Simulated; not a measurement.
## The vacancy V_Li in LiF (Fm-3m) at charge 0

Aim: the structure, spin and electronic states of V_Li in LiF (Fm-3m) with charge 0. The model is a cell of 96 host atoms with 1 Li taken out.

Calculated with an electronic-structure code; plane-wave PAW DFT, PBEsol; relaxation and single points of a defect supercell.

### Step 1. Starting point

The cell holds 95 atoms: 47 Li and 48 F. Its edges and angles: a = 8.499 Å, b = 11.332 Å, c = 11.332 Å, α = 60.0°, β = 60.0°, γ = 60.0°. It derives from LiF (space group Fm-3m). Nearest the centre at fractional (0.667, 0.500, 0.500): F54 at 2.00 Å, F46 at 2.00 Å, F52 at 2.00 Å, F76 at 2.00 Å, F78 at 2.00 Å, F84 at 2.00 Å, Li86 at 2.83 Å, Li92 at 2.83 Å.

Known beforehand: the electronic dielectric constant, 2.09, and the static one, 9.46, from a response run on this crystal (DFPT, PBEsol) at that run's own cell.

The cell's shortest repeat is 8.5 Å.

The total moment is held at 1 μB.

### Step 2. Relaxation, PBEsol

Random displacements of about 0.05 Å break the site symmetry at the start, so that the relaxation can reach a distorted minimum if there is one. Forces are taken at one point at (¼, ¼, ¼). The electron count is odd, so at least one spin is unpaired; this run locks the moment at 1 μB.

A first try with fixed occupations did not converge (100 cycles in all, 2.1 min). This run has a Fermi–Dirac width of 0.01 eV.

The input, q0_M1.relax_smeared/input.yaml:

```yaml
crystal:
  lattice:
    - [0.0, 2.00329385, 2.00329385]
    - [2.00329385, 0.0, 2.00329385]
    - [2.00329385, 2.00329385, 0.0]
  atoms:
    - { symbol: Li, position: [0.0, 0.0, 0.0] }
    - { symbol: F, position: [0.5, 0.5, 0.5] }
  supercell: [3, 4, 4]
  defects: [{ vacancy: 84 }]
basis:
  ecutwfc: 420
  xc_grid: 2
hamiltonian:
  xc: pbesol
  pseudopotentials: { kind: paw, paw: { folder: soft_1 }, xc_functional: pbe }
kpoints:
  mp_grid: { grid: [1, 1, 1], shift: [0.25, 0.25, 0.25] }
magnetization:
  spin_polarized: true
  initial_magnetization: 1
  spin_locking: { lock_magnetization: hard }
scf:
  occupations: { method: fermi_dirac, width: 0.01 }
  max_iter: 100
output:
  forces: true
  charged_corrections: { epsilon: 2.09, static_epsilon: 9.46 }
relax:
  f_tol: 0.02
  max_steps: 80
  random_displacement: { amplitude: 0.05, seed: 1055 }
checkpoint:
  write: "../q0_M1.relax_smeared.run"
  compress: false
  write_wavefunctions: true
  write_every: 100000
```

The run is started by

```bash
$ dft run input.yaml --threads 4 --pin off --max-ram 7536MiB --backend cpu --events-out ev --progress --plain --runs-dir out
```

Numbers of over 12 decimals in the logs are rounded to 6 here.

Log:

```text
[... repeated set-up lines and file paths are left out, and long positions are rounded to six places ...]
Engine: dft, aarch64-unknown-linux-gnu
Pseudopotentials: kind: paw
Pseudopotential: Li, paw, valence charge 3, recommended cutoff 420 eV (normal), soft_1/Li.paw
Pseudopotential: F, paw, valence charge 7, recommended cutoff 420 eV (normal), soft_1/F.paw
Functional definition: PBEsol
  exchange = pbesol_x
  correlation = pbesol_c
Crystal: 95 atoms, lattice volume = 771.801 Å³
Basis set: ecut = 420 eV, 15053 PW (Γ), exchange–correlation on 120×160×160 points (8 copies of the dense FFT grid, shifted against one another)
Bands: 334, of which v1, the nominal top of the filled ones, is band 239 counted from 1 (238 counted from 0)
Symmetry: 1 space group operations
k-points: 1
Non-local potential: Li, projectors of the file, l = 0: 3, l = 1: 2, l = 2: 1
Non-local potential: F, projectors of the file, l = 0: 2, l = 1: 2, l = 2: 1
PAW form: soft (Blöchl's): semilocal exchange-correlation on the pseudo side does not see the compensation charge
PAW frozen core: F, regenerated for the run's functional, and the local potential with it (the file was generated under x = pbe(κ = 0.804, μ = 0.219515), c = pbe(β = 0.066725))
PAW one-centre angular grid: Li, 110 points (default); XC on 64 Gauss nodes
PAW one-centre angular grid: F, 110 points (default); XC on 64 Gauss nodes
Initial density: superposition of atomic densities (chi_scale 0.1, normalization cell, long waves kept (reshape's long-wave potential 0.34 eV rms))
Starting moments: Σ|m| = 1 μB on 95 of 95 sites
Initial wavefunctions: pseudopotential atomic-orbital guess
Functional: x = pbesol(κ = 0.804, μ = 0.123457), c = pbesol(β = 0.046)
SCF iter   1: F=—  HF=-48101.669621 eV  |F-HF|=—  |Δ(HF+E_count)|=         —  Δρ=3.81e-2 (↑3.01e-2 ↓3.81e-2)  dr2=2.19e1  dr2_m=6.82e-1  M=1.000 μB ∫|m|=1.043 μB  β_m=0.30  ethr=3.10e-3  ⟨swp⟩=6.0  Hψ=2811  notcnv=0  defer=92
preconditioner: auto → Resta (q_TF=auto, 2.518 Å⁻¹)  ε∞=2.8  [insulator: Δε(μ)=0.085 eV  Ē_g=19.284 eV  σ=0.010 eV  W_gap=0.97  n_scr=206 (ndim 8)  ℏωp=26.2 eV  f_vac=0.000  D(μ)=2.88/eV (n_scr^D=8)  ε∞_Penn≈2.8]
spin=Collinear: Resta preconditioning applied to the charge; magnetization (m = ρ↑ − ρ↓) channel mixes plain (no charge-response kernel on spin).
SCF iter   2: F=—  HF=-48102.226752 eV  |F-HF|=—  |Δ(HF+E_count)|=   5.57e-1  Δρ=2.75e-2 (↑2.08e-2 ↓2.75e-2)  dr2=1.08e1  dr2_m=4.39e-1  M=1.000 μB ∫|m|=1.042 μB  β_m=0.44  ethr=3.10e-3  ⟨swp⟩=2.0  Hψ=800  notcnv=0  defer=174
SCF iter   3: F=—  HF=-48103.979388 eV  |F-HF|=—  |Δ(HF+E_count)|=    1.75e0  Δρ=2.80e-2 (↑1.42e-2 ↓2.80e-2)  dr2=8.74e0  dr2_m=9.64e-1  M=1.000 μB ∫|m|=1.068 μB  β_m=0.59  ethr=2.26e-3  ⟨swp⟩=2.0  Hψ=788  notcnv=0  defer=174
SCF iter   4: F=—  HF=-48105.193210 eV  |F-HF|=—  |Δ(HF+E_count)|=    1.21e0  Δρ=3.35e-2 (↑8.85e-3 ↓3.35e-2)  dr2=9.33e0  dr2_m=1.51e0  M=1.000 μB ∫|m|=1.129 μB  β_m=0.49  ethr=1.83e-3  ⟨swp⟩=2.0  Hψ=891  notcnv=0  defer=174
SCF iter   5: F=—  HF=-48104.457851 eV  |F-HF|=—  |Δ(HF+E_count)|=   7.35e-1  Δρ=2.30e-2 (↑2.99e-3 ↓2.30e-2)  dr2=4.41e0  dr2_m=8.98e-1  M=1.000 μB ∫|m|=1.117 μB  β_m=0.52  ethr=1.83e-3  ⟨swp⟩=2.0  Hψ=938  notcnv=0  defer=175
SCF iter   6: F=—  HF=-48104.489552 eV  |F-HF|=—  |Δ(HF+E_count)|=   3.17e-2  Δρ=2.03e-2 (↑3.22e-3 ↓2.03e-2)  dr2=3.52e0  dr2_m=6.35e-1  M=1.000 μB ∫|m|=1.124 μB  β_m=0.41  ethr=9.24e-4  ⟨swp⟩=1.5  Hψ=636  notcnv=0  defer=175
SCF iter   7: F=—  HF=-48104.318963 eV  |F-HF|=—  |Δ(HF+E_count)|=   1.71e-1  Δρ=1.70e-2 (↑2.05e-3 ↓1.70e-2)  dr2=1.96e0  dr2_m=4.95e-1  M=1.000 μB ∫|m|=1.121 μB  β_m=0.43  ethr=7.38e-4  ⟨swp⟩=1.5  Hψ=495  notcnv=0  defer=175
SCF iter   8: F=—  HF=-48104.249272 eV  |F-HF|=—  |Δ(HF+E_count)|=   6.97e-2  Δρ=1.30e-2 (↑1.81e-3 ↓1.30e-2)  dr2=1.19e0  dr2_m=3.01e-1  M=1.000 μB ∫|m|=1.099 μB  β_m=0.71  ethr=4.10e-4  ⟨swp⟩=1.0  Hψ=631  notcnv=0  defer=176
SCF iter   9: F=—  HF=-48104.335039 eV  |F-HF|=—  |Δ(HF+E_count)|=   8.58e-2  Δρ=1.91e-2 (↑1.40e-3 ↓1.91e-2)  dr2=2.96e0  dr2_m=6.10e-1  M=1.000 μB ∫|m|=1.110 μB  β_m=0.19  ethr=2.48e-4  ⟨swp⟩=2.0  Hψ=653  notcnv=0  defer=175  recentre
SCF iter  10: F=—  HF=-48104.234372 eV  |F-HF|=—  |Δ(HF+E_count)|=   1.01e-1  Δρ=6.99e-3 (↑1.70e-3 ↓6.99e-3)  dr2=5.15e-1  dr2_m=7.86e-2  M=1.000 μB ∫|m|=1.075 μB  β_m=0.60  ethr=2.48e-4  ⟨swp⟩=1.0  Hψ=493  notcnv=0  defer=175
SCF iter  11: F=—  HF=-48104.258834 eV  |F-HF|=—  |Δ(HF+E_count)|=   2.45e-2  Δρ=8.24e-3 (↑9.49e-4 ↓8.24e-3)  dr2=5.15e-1  dr2_m=1.22e-1  M=1.000 μB ∫|m|=1.074 μB  β_m=0.68  ethr=1.08e-4  ⟨swp⟩=2.0  Hψ=507  notcnv=0  defer=175
SCF iter  12: F=—  HF=-48104.285349 eV  |F-HF|=—  |Δ(HF+E_count)|=   2.65e-2  Δρ=1.35e-2 (↑6.09e-4 ↓1.35e-2)  dr2=1.47e0  dr2_m=3.14e-1  M=1.000 μB ∫|m|=1.100 μB  β_m=0.46  ethr=1.08e-4  ⟨swp⟩=1.5  Hψ=635  notcnv=0  defer=175  recentre
SCF iter  13: F=—  HF=-48104.272890 eV  |F-HF|=—  |Δ(HF+E_count)|=   1.25e-2  Δρ=1.47e-2 (↑5.17e-4 ↓1.47e-2)  dr2=1.53e0  dr2_m=3.85e-1  M=1.000 μB ∫|m|=1.098 μB  β_m=0.41  ethr=1.08e-4  ⟨swp⟩=1.5  Hψ=494  notcnv=0  defer=175
SCF iter  14: F=—  HF=-48104.249425 eV  |F-HF|=—  |Δ(HF+E_count)|=   2.35e-2  Δρ=8.16e-3 (↑5.56e-4 ↓8.16e-3)  dr2=5.60e-1  dr2_m=1.15e-1  M=1.000 μB ∫|m|=1.070 μB  β_m=0.34  ethr=1.08e-4  ⟨swp⟩=1.0  Hψ=631  notcnv=0  defer=175
SCF iter  15: F=—  HF=-48104.248897 eV  |F-HF|=—  |Δ(HF+E_count)|=   5.28e-4  Δρ=7.94e-3 (↑5.56e-4 ↓7.94e-3)  dr2=5.07e-1  dr2_m=1.11e-1  M=1.000 μB ∫|m|=1.072 μB  β_m=0.27  ethr=1.08e-4  ⟨swp⟩=1.0  Hψ=492  notcnv=0  defer=175
SCF iter  16: F=—  HF=-48104.241861 eV  |F-HF|=—  |Δ(HF+E_count)|=   7.04e-3  Δρ=4.51e-3 (↑4.33e-4 ↓4.51e-3)  dr2=1.64e-1  dr2_m=3.67e-2  M=1.000 μB ∫|m|=1.065 μB  β_m=0.29  ethr=1.06e-4  ⟨swp⟩=1.0  Hψ=492  notcnv=0  defer=175
SCF iter  17: F=—  HF=-48104.240711 eV  |F-HF|=—  |Δ(HF+E_count)|=   1.15e-3  Δρ=3.76e-3 (↑3.60e-4 ↓3.76e-3)  dr2=1.13e-1  dr2_m=2.51e-2  M=1.000 μB ∫|m|=1.064 μB  β_m=0.23  ethr=3.44e-5  ⟨swp⟩=1.0  Hψ=492  notcnv=0  defer=176
SCF iter  18: F=—  HF=-48104.240123 eV  |F-HF|=—  |Δ(HF+E_count)|=   5.88e-4  Δρ=2.20e-3 (↑3.14e-4 ↓2.20e-3)  dr2=5.28e-2  dr2_m=7.89e-3  M=1.000 μB ∫|m|=1.062 μB  β_m=0.15  ethr=2.36e-5  ⟨swp⟩=1.0  Hψ=492  notcnv=0  defer=176
SCF iter  19: F=—  HF=-48104.238254 eV  |F-HF|=—  |Δ(HF+E_count)|=   1.87e-3  Δρ=1.87e-3 (↑2.92e-4 ↓1.87e-3)  dr2=3.70e-2  dr2_m=5.75e-3  M=1.000 μB ∫|m|=1.062 μB  β_m=0.22  ethr=1.11e-5  ⟨swp⟩=2.0  Hψ=504  notcnv=0  defer=176
[...]
SCF iter   9: F=—  HF=-48105.115374 eV  |F-HF|=—  |Δ(HF+E_count)|=   4.39e-5  Δρ=2.37e-4 (↑5.22e-5 ↓2.37e-4)  dr2=4.94e-4  dr2_m=1.02e-4  M=1.000 μB ∫|m|=1.067 μB  β_m=0.22  ethr=5.63e-8  ⟨swp⟩=2.0  Hψ=786  notcnv=0  defer=176
SCF iter  10: F=—  HF=-48105.115327 eV  |F-HF|=—  |Δ(HF+E_count)|=   4.69e-5  Δρ=1.62e-4 (↑4.66e-5 ↓1.62e-4)  dr2=1.68e-4  dr2_m=5.55e-5  M=1.000 μB ∫|m|=1.067 μB  β_m=0.20  ethr=5.63e-8  ⟨swp⟩=2.0  Hψ=522  notcnv=0  defer=176
SCF iter  11: F=—  HF=-48105.115343 eV  |F-HF|=—  |Δ(HF+E_count)|=   1.60e-5  Δρ=1.20e-4 (↑2.87e-5 ↓1.20e-4)  dr2=1.10e-4  dr2_m=2.53e-5  M=1.000 μB ∫|m|=1.067 μB  β_m=0.17  ethr=3.51e-8  ⟨swp⟩=1.5  Hψ=638  notcnv=0  defer=176
SCF iter  12: F=—  HF=-48105.115326 eV  |F-HF|=—  |Δ(HF+E_count)|=   1.72e-5  Δρ=4.19e-5 (↑2.56e-5 ↓4.19e-5)  dr2=2.36e-5  dr2_m=4.20e-6  M=1.000 μB ∫|m|=1.067 μB  β_m=0.16  ethr=2.31e-8  ⟨swp⟩=1.0  Hψ=492  notcnv=0  defer=176
SCF iter  13: F=—  HF=-48105.116757 eV  |F-HF|=—  |Δ(HF+E_count)|=   1.43e-3  Δρ=3.28e-5 (↑1.84e-5 ↓3.28e-5)  dr2=9.96e-6  dr2_m=3.00e-6  M=1.000 μB ∫|m|=1.067 μB  β_m=0.26  ethr=4.95e-9  ⟨swp⟩=1.0  Hψ=492  notcnv=0  defer=176
SCF iter  14: F=—  HF=-48105.116758 eV  |F-HF|=—  |Δ(HF+E_count)|=   4.60e-7  Δρ=4.63e-5 (↑1.08e-5 ↓4.63e-5)  dr2=1.24e-5  dr2_m=3.33e-6  M=1.000 μB ∫|m|=1.067 μB  β_m=0.21  ethr=2.09e-9  ⟨swp⟩=1.5  Hψ=519  notcnv=0  defer=176
SCF iter  15: F=—  HF=-48105.116757 eV  |F-HF|=—  |Δ(HF+E_count)|=   4.77e-7  Δρ=2.69e-5 (↑6.27e-6 ↓2.69e-5)  dr2=5.08e-6  dr2_m=1.38e-6  M=1.000 μB ∫|m|=1.067 μB  β_m=0.21  ethr=2.09e-9  ⟨swp⟩=1.5  Hψ=493  notcnv=0  defer=176
SCF iter  16: F=—  HF=-48105.116757 eV  |F-HF|=—  |Δ(HF+E_count)|=   6.62e-8  Δρ=1.13e-5 (↑3.93e-6 ↓1.13e-5)  dr2=7.29e-7  dr2_m=2.32e-7  M=1.000 μB ∫|m|=1.067 μB  β_m=0.28  ethr=1.07e-9  ⟨swp⟩=1.0  Hψ=492  notcnv=0  defer=176
SCF iter  17: F=—  HF=-48105.116757 eV  |F-HF|=—  |Δ(HF+E_count)|=   5.14e-8  Δρ=6.84e-6 (↑2.29e-6 ↓6.84e-6)  dr2=3.81e-7  dr2_m=8.85e-8  M=1.000 μB ∫|m|=1.067 μB  β_m=0.43  ethr=1.53e-10  ⟨swp⟩=1.5  Hψ=493  notcnv=0  defer=176
SCF iter  18: F=—  HF=-48105.116757 eV  |F-HF|=—  |Δ(HF+E_count)|=   6.64e-8  Δρ=1.19e-5 (↑1.28e-6 ↓1.19e-5)  dr2=1.39e-6  dr2_m=2.31e-7  M=1.000 μB ∫|m|=1.067 μB  β_m=0.31  ethr=7.99e-11  ⟨swp⟩=2.0  Hψ=641  notcnv=0  defer=176  recentre
SCF iter  19: F=—  HF=-48105.116757 eV  |F-HF|=—  |Δ(HF+E_count)|=   3.40e-8  Δρ=7.23e-6 (↑1.06e-6 ↓7.23e-6)  dr2=4.73e-7  dr2_m=9.05e-8  M=1.000 μB ∫|m|=1.067 μB  β_m=0.25  ethr=7.99e-11  ⟨swp⟩=2.0  Hψ=784  notcnv=0  defer=176
iter 20 did not close the SCF: its close was put off for a magnetic moment that had not settled (scf_convergence_deferred on its scf_iter line)
SCF iter  20: F=-48105.116757 eV  HF=-48105.116757 eV  |F-HF|=3.48e-8  |Δ(HF+E_count)|=   1.05e-8  Δρ=2.56e-6 (↑6.51e-7 ↓2.56e-6)  dr2=4.98e-8  dr2_m=1.10e-8  M=1.000 μB ∫|m|=1.067 μB  β_m=0.23  ethr=2.10e-11  ⟨swp⟩=2.0  Hψ=1334  notcnv=0
iter 21 did not close the SCF: its close was put off for a magnetic moment that had not settled (scf_convergence_deferred on its scf_iter line)
SCF iter  21: F=-48105.116757 eV  HF=-48105.116757 eV  |F-HF|=3.69e-9  |Δ(HF+E_count)|=  1.31e-10  Δρ=9.83e-7 (↑4.00e-7 ↓9.83e-7)  dr2=8.56e-9  dr2_m=1.98e-9  M=1.000 μB ∫|m|=1.067 μB  β_m=0.25  ethr=1.04e-11  ⟨swp⟩=1.0  Hψ=1169  notcnv=0
SCF iter  22: F=-48105.116757 eV  HF=-48105.116757 eV  |F-HF|=1.40e-9  |Δ(HF+E_count)|=  6.98e-10  Δρ=4.23e-7 (↑3.30e-7 ↓4.23e-7)  dr2=1.28e-9  dr2_m=2.86e-10  M=1.000 μB ∫|m|=1.067 μB  ethr=1.79e-12  ⟨swp⟩=1.0  Hψ=1168  notcnv=0
SCF 4 converged in 22 iterations: F = -48105.116757 eV  dr2 = 1.28e-9
relax step   4: F+E_penalty+E_count = -48105.11675715 eV  Δ(F+E_penalty+E_count) = -7.379e-3 eV  max|allowed force component| = 1.803e-2 eV/Å  Δτ_max = 0.0205 Å  (22 SCF iters, accepted)
NSCF: frozen V_eff on 1 k-points
the band table was solved once a step of the walk had ended and its energy, with any forces and stress, was formed, with the checks that follow a solve (2778 applications of the Hamiltonian). They found nothing against the state; [...]
SCF converged after 22 iterations
Stability checked in part: among states of this total moment the steps that led to this state did not find it unstable. No probe was made; neither looks for a lower state of another moment (fixed_total_moment; see scf.lower_state_search)
Magnetization: 1.0000 μB (239.0000 up, 238.0000 down)
Absolute magnetization: 1.0666 μB (∫|ρ↑−ρ↓|, with the PAW one-centre terms)
Spin contamination: 0.0003 ħ² per cell (⟨S²⟩ above its minimum at these occupations)
Per-site moments (μB) at R_I (Å): [(-6.565532849033738e-6, 0.823579), (0.00644292, 0.816977), (8.61523252248417e-6, 0.821288), [... 92 left out ...]
Free energy (F): -48105.116757 eV
Harris-Foulkes:  -48105.116757 eV  (|F-HF|=1.40e-9)
Internal energy: -48105.097364 eV  (E = F + TS)
E sigma→0 (E₀):  -48105.107061 eV
Entropy (-TS):   -0.019393 eV (-0.204 meV/atom)
Fermi energy:    0.924144 (↑ 5.484976, ↓ 0.924144) eV
--- Per-component energies (eV) ---
  E_band       = -5564.199961
  E_kinetic    = 10327.223446
  E_local      = -31216.085626  (includes V_loc(G=0)·N_el)
  E_nonlocal   = 3291.250176
  E_hartree    = 10805.262515
  E_xc         = -4107.612935
  E_vxc        = -5306.171586  (∫ρ·V_xc dr)
  E_paw        = -10578.982958  (= ΣΔE_a)
  E_vpaw       = -4270.988343  (= ΣTr[D̂ρ^β])
  E_aug_tail   = 0.046739  (compensation charges beyond the density's cutoff)
  E_ewald      = -26628.235970
  E_core_change = 2.037248  (= ΣΔE_core)
  E_smearing   = -0.019393  (= −TS)
  E_closure    = -0.000000  (closes the sum)
  Σ components = -48105.116757   (vs F -48105.116757, Δ=0.00e0)
--- Forces (eV/Å), atoms counted from 1 ---
  atom   1  Li     0.00120016    -0.00231775    -0.00224150
  atom   2  F     -0.00577833    -0.00036262    -0.00215630
  [... 10 atoms left out ...]
  atom  13  Li    -0.00188393    -0.00394460     0.00039055
  [... 32 atoms left out ...]
  atom  46  F      0.00107749     0.00389760     0.00896734
  [... 5 atoms left out ...]
  atom  52  F      0.00143216     0.00995890     0.00660768
  atom  53  Li    -0.00053651     0.00064339    -0.00556250
  atom  54  F     -0.00583707    -0.00054751     0.00143977
  [... 21 atoms left out ...]
  atom  76  F      0.00587609    -0.00095204     0.00084617
  atom  77  Li     0.00086384    -0.00179018     0.00355134
  atom  78  F      0.00084755    -0.01037880    -0.00283576
  [... 4 atoms left out ...]
  atom  83  Li    -0.00519060     0.00718142    -0.00397890
  atom  84  F      0.00042220    -0.00603848    -0.00884677
  [... 11 atoms left out ...]
  max |Σ_I F_I| component: 3.35e-6 eV/Å
--- Band table (eV) ---
  k-point 0 ↑: bands = ["-39.3054", "-39.2870", "-39.2821", "-39.2761", [... 326 left out ...] "18.6328", "18.7790", "18.8143", "18.8364"]
  k-point 0 ↓: bands = ["-39.3056", "-39.2872", "-39.2823", "-39.2763", [... 326 left out ...] "18.6344", "18.7815", "18.8162", "18.8381"]
--- Relaxed structure (4 steps of the walk, 4 accepted, 0 SCFs on fresh bases) ---
  F+E_penalty+E_count = -48105.11675715 eV   max|allowed force component| = 1.803e-2 eV/Å
  atoms:
    - { symbol: Li, position: [0.000179, -7.857678202803734e-5, -6.68067377692522e-5] }
    - { symbol: F, position: [0.167068, 0.124446, 0.124353] }
    [... 10 atoms left out ...]
    - { symbol: Li, position: [-0.008410, 0.256353, 0.499441] }
    [... 32 atoms left out ...]
    - { symbol: F, position: [0.491078, 0.368446, 0.631401] }
    [... 5 atoms left out ...]
    - { symbol: F, position: [0.490917, 0.631511, 0.368352] }
    - { symbol: Li, position: [0.339426, 0.500114, 0.499862] }
    - { symbol: F, position: [0.490948, 0.631962, 0.631954] }
    [... 21 atoms left out ...]
    - { symbol: F, position: [0.842372, 0.367846, 0.367780] }
    - { symbol: Li, position: [0.666525, 0.255832, 0.499562] }
    - { symbol: F, position: [0.842349, 0.368278, 0.631410] }
    [... 4 atoms left out ...]
    - { symbol: Li, position: [0.666302, 0.499864, 0.255862] }
    - { symbol: F, position: [0.842328, 0.631350, 0.368334] }
    [... 11 atoms left out ...]
```

Wall time 3.8 min (4 threads of Arm Neoverse V2, shared host); peak memory 3 GiB; 15 min of CPU time.

The steps of the relaxation:

```csv
step,energy less that of the first step (eV),largest force component (eV/Å)
1,0.0000,0.8207
2,-0.4975,0.3420
3,-0.8727,0.0587
4,-0.8801,0.0180
```

The atoms that moved most (Å, from the sites as typed, ahead of the random displacement, the mean shift of all atoms taken out):

```
atom      dx      dy      dz  length
 F76  -0.113  -0.002  -0.002   0.113
 F54   0.113   0.002   0.002   0.113
 F52   0.001  -0.107  -0.002   0.107
 F78  -0.001   0.107   0.001   0.107
 F84  -0.001   0.002   0.106   0.106
 F46   0.001  -0.001  -0.105   0.105
Li90   0.000   0.056  -0.056   0.079
Li79   0.000  -0.054   0.056   0.078
```

The largest force component ends at 0.0180 eV/Å, within the tolerance of 0.02 eV/Å. The energy fell by 0.88 eV, counted from the randomly displaced start.

The atoms nearest to the centre after the run:

| atom | distance (Å) |
| --- | --- |
| F84 | 2.108 |
| F78 | 2.109 |
| F46 | 2.109 |
| F52 | 2.111 |
| F54 | 2.115 |
| F76 | 2.118 |
| Li90 | 2.754 |
| Li79 | 2.755 |
| Li61 | 2.761 |
| Li55 | 2.761 |
| Li13 | 2.761 |
| Li19 | 2.761 |
| Li92 | 2.765 |
| Li86 | 2.766 |
| Li83 | 2.769 |
| Li77 | 2.770 |

[end of part 1 of 2]

[Logs are printed without paths, hosts, clocks, repeated set-up lines and the standing remarks that a program may print on its own settings, such as how far it seeks lower states.]

[Hosts, paths, dates, database ids (printed as entryN), source tags and the programs' standing remarks are cut or masked in the printed files.]

[A defect's name tells the site on which it was built; relaxed atoms can leave that site.]

[For some hosts the program warned that the k-mesh of the response run may be too coarse for force constants and the static dielectric constant; such warnings are not shown here.]
